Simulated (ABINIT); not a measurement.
# Diamond (Fd-3m, 2 atoms a cell): G0W0 in ABINIT against the exchange cutoff, part 2 of 2

Aim: move the exchange cutoff of a G0W0 run on Diamond (Fd-3m, 2 atoms a cell) over a wide range.

ABINIT 10.8.3; LDA and many-body steps on it, plane waves. Known limits of the many-body steps: not at the basis limit; coarse k mesh.

So far. Step 2 (Screening, 6×6×6 mesh, 22 bands, screening to 130.6 eV): Local fields lower ε∞ by 6 %. On a Γ-centred mesh this coarse the value itself is usually too large, while a short band sum pulls it down.

## Step 5: 14.8 Ha

Level of this step: G0W0 on LDA, plane waves, norm-conserving pseudopotentials (ABINIT).

The self-energy is evaluated for the states that the input lists, and the levels follow from it, in one-shot runs by the linearised quasiparticle equation.

The input, run.abi:

```
acell 3*1.0 Angstrom
rprim 
  -0.000000000000 1.783370000000 1.783370000000
  1.783370000000 -0.000000000000 1.783370000000
  1.783370000000 1.783370000000 0.000000000000
ntypat 1
znucl 6
natom 2
typat 1 1
xred 
  -0.000000000000 0.000000000000 0.000000000000
  0.250000000000 0.250000000000 0.250000000000
pp_dirpath "pseudos"
pseudos "C.upf"
ecut 37
ngkpt 6 6 6
nshiftk 1
shiftk 0 0 0
kptopt 1
chksymbreak 0
istwfk *1
occopt 1
irdwfk 1
optdriver 4
nband 22
gwcalctyp 0
ecutsigx 14.8
symsigma 1
nkptgw 2
kptgw 
  0.0000000000 0.0000000000 0.0000000000
  0.3333333333 0.3333333333 0.0000000000
bdgw 
  2 7
  3 6
ecuteps 4.8
irdscr 1
ppmodel 1
indata_prefix "in"
outdata_prefix "out"
tmpdata_prefix "tmp"
```

On the command line:

```sh
$ OMP_NUM_THREADS=1 mpirun -n 4 abinit run.abi > log
```

What it wrote:

```text
.Version 10.8.3 of ABINIT. v10.8.2 released Aug 2026.

 Symmetries : space group Fd -3 m (#227); Bravais cF (face-center cubic)
[... echo of the input left out ...]
== DATASET  1 ==================================================================
-   mpi_nproc: 4, omp_nthreads: 1 (-1 if OMP is not activated)

--- !DatasetInfo
iteration_state: {dtset: 1, }
dimensions: {natom: 2, nkpt: 16, mband: 22, nsppol: 1, nspinor: 1, nspden: 1, mpw: 869, }
cutoff_energies: {ecut:  37.0, pawecutdg:  -1.0, }
[...]
Band     E0 <VxcDFT>   SigX SigC(E0)      Z dSigC/dE  Sig(E)    E-E0       E
[...]
5  14.197 -14.412  -8.797  -4.203   0.843  -0.186 -13.222   1.190  15.388
        6  17.756 -13.422  -7.009  -4.925   0.844  -0.185 -12.166   1.256  19.012

== END DATASET(S) ==============================================================
================================================================================

 -outvars: echo values of variables after computation  --------
           etotal      0.0000000000E+00
            nband          22
             nkpt          16
          spgroup         227
 [... the other variables as echoed above ...]

 Calculation completed.
```

It took 2.5 s on 4 MPI ranks of Arm Neoverse N1, shared host; peak memory 0.09 GiB.

Numbers from this step:

| Property | Result |
| --- | --- |
| G0W0 gap on the points computed | 5.514 eV |
| starting gap on the mesh | 4.162 eV |
| k of the valence top | 0, 0, 0 |
| k of the conduction bottom | 0.3333, 0.3333, 0 |
| least direct G0W0 gap on the computed points | 7.332 eV |

The gap on the mesh goes from 4.16 eV to 5.51 eV, a correction of +1.35 eV.

## Step 6: 25.9 Ha

run.abi: that of step 5 with these lines changed.

```diff
@@ -26,3 +26,3 @@
 gwcalctyp 0
-ecutsigx 14.8
+ecutsigx 25.9
 symsigma 1
```

What it wrote:

```text
.Version 10.8.3 of ABINIT. v10.8.2 released Aug 2026.

 Symmetries : space group Fd -3 m (#227); Bravais cF (face-center cubic)
[... echo of the input left out ...]
== DATASET  1 ==================================================================
-   mpi_nproc: 4, omp_nthreads: 1 (-1 if OMP is not activated)

--- !DatasetInfo
iteration_state: {dtset: 1, }
dimensions: {natom: 2, nkpt: 16, mband: 22, nsppol: 1, nspinor: 1, nspden: 1, mpw: 869, }
cutoff_energies: {ecut:  37.0, pawecutdg:  -1.0, }
[...]
Band     E0 <VxcDFT>   SigX SigC(E0)      Z dSigC/dE  Sig(E)    E-E0       E
[...]
5  14.197 -14.412  -8.810  -4.203   0.843  -0.186 -13.233   1.179  15.377
        6  17.756 -13.422  -7.015  -4.925   0.844  -0.185 -12.171   1.251  19.007

== END DATASET(S) ==============================================================
================================================================================

 -outvars: echo values of variables after computation  --------
           etotal      0.0000000000E+00
            nband          22
             nkpt          16
          spgroup         227
 [... the other variables as echoed above ...]

 Calculation completed.
```

It took 2.5 s on 4 MPI ranks; peak memory 0.09 GiB; 9.8 s of CPU time.

This step gave:

| Item | Value |
| --- | --- |
| G0W0 gap on the points computed | 5.531 eV |
| starting gap on the mesh | 4.162 eV |
| k of the valence top | 0, 0, 0 |
| k of the conduction bottom | 0.3333, 0.3333, 0 |
| least direct G0W0 gap on the computed points | 7.333 eV |

Against the run before, the gap moves by +0.017 eV.

## Step 7: 37 Ha

run.abi: that of step 6 with these lines changed.

```diff
@@ -26,3 +26,3 @@
 gwcalctyp 0
-ecutsigx 25.9
+ecutsigx 37
 symsigma 1
```

What it wrote:

```text
.Version 10.8.3 of ABINIT. v10.8.2 released Aug 2026.

 Symmetries : space group Fd -3 m (#227); Bravais cF (face-center cubic)
[... echo of the input left out ...]
== DATASET  1 ==================================================================
-   mpi_nproc: 4, omp_nthreads: 1 (-1 if OMP is not activated)

--- !DatasetInfo
iteration_state: {dtset: 1, }
dimensions: {natom: 2, nkpt: 16, mband: 22, nsppol: 1, nspinor: 1, nspden: 1, mpw: 869, }
cutoff_energies: {ecut:  37.0, pawecutdg:  -1.0, }
[...]
Band     E0 <VxcDFT>   SigX SigC(E0)      Z dSigC/dE  Sig(E)    E-E0       E
[...]
5  14.197 -14.412  -8.811  -4.203   0.843  -0.186 -13.233   1.179  15.376
        6  17.756 -13.422  -7.015  -4.925   0.844  -0.185 -12.172   1.251  19.007

== END DATASET(S) ==============================================================
================================================================================

 -outvars: echo values of variables after computation  --------
           etotal      0.0000000000E+00
            nband          22
             nkpt          16
          spgroup         227
 [... the other variables as echoed above ...]

 Calculation completed.
```

Run time: 2.7 s. Hardware: 4 MPI ranks; peak memory 0.12 GiB.

This step gave:

| Property | Result |
| --- | --- |
| G0W0 gap on the points computed | 5.531 eV |
| starting gap on the mesh | 4.162 eV |
| k of the valence top | 0, 0, 0 |
| k of the conduction bottom | 0.3333, 0.3333, 0 |
| least direct G0W0 gap on the computed points | 7.332 eV |

Against the run before, the gap moves by +0.000 eV.

## Step 8: Side by side

Times are wall times on 4 MPI ranks of Arm Neoverse N1, shared host, good to a factor of about two. A run's time includes the screening step that it read.

| run | mesh | bands | screening cutoff (eV) | DFT gap (eV) | gap on the mesh (eV) | direct (eV) | ε∞ used | time |
| --- | --- | --- | --- | --- | --- | --- | --- | --- |
| 3.7 Ha | 6×6×6 | 22 | 130.6 | 4.162 | 5.109 | 7.202 | 5.84 | 8.6 s |
| 7.4 Ha | 6×6×6 | 22 | 130.6 | 4.162 | 5.454 | 7.358 | 5.84 | 8.9 s |
| 14.8 Ha | 6×6×6 | 22 | 130.6 | 4.162 | 5.514 | 7.332 | 5.84 | 9 s |
| 25.9 Ha | 6×6×6 | 22 | 130.6 | 4.162 | 5.531 | 7.333 | 5.84 | 9 s |
| 37 Ha | 6×6×6 | 22 | 130.6 | 4.162 | 5.531 | 7.332 | 5.84 | 9.2 s |

## Step 9: Outcome

- 3.7 Ha: 5.109 eV
- 7.4 Ha: 5.454 eV
- 14.8 Ha: 5.514 eV
- 25.9 Ha: 5.531 eV
- 37 Ha: 5.531 eV
- known limits: not at the basis limit; coarse k mesh

What this shows: The setting moved: exchange cutoff. From 3.7 Ha to 37 Ha the gap moves by +0.42 eV. It holds to 0.03 eV from 14.8 Ha on. Bands and screening cutoff are coupled, so a series along one setting does not show full convergence. Below the screening cutoff the correlation part is cut too. Bands and cutoff are finite, so the gap is not at the basis limit. The miss can reach some tenths of an eV and take either sign; the mesh is an error of its own. In the G0W0 runs levels were corrected at 2 k points alone, so a gap called «on the mesh» is the least over those, and an edge elsewhere would be missed. The 6×6×6 mesh is coarse for this cell, which bears on the long-range parts of exchange and screening.

[Paths, hosts, dates, memory and timing lines, banners, echoed tables and standing remarks are left out of the program output.]

[Logs are printed without paths, hosts, clocks, repeated set-up lines and the standing remarks that a program may print on its own settings, such as how far it seeks lower states.]

[Runs of the session that timed out or met a known fault of the program may be left out.]

[Hosts, paths, dates, database ids (printed as entryN), source tags and the programs' standing remarks are cut or masked in the printed files.]

[G0W0 gaps are taken among the corrected bands and points alone; a level outside them can change the order at an edge.]

[Where the unnamed code stands beside ABINIT at settings called matched, ABINIT's density can come from a denser mesh and the files from another edition; pairs whose starting gaps differed by over 0.03 eV were left out, so agreement reads better than it is.]
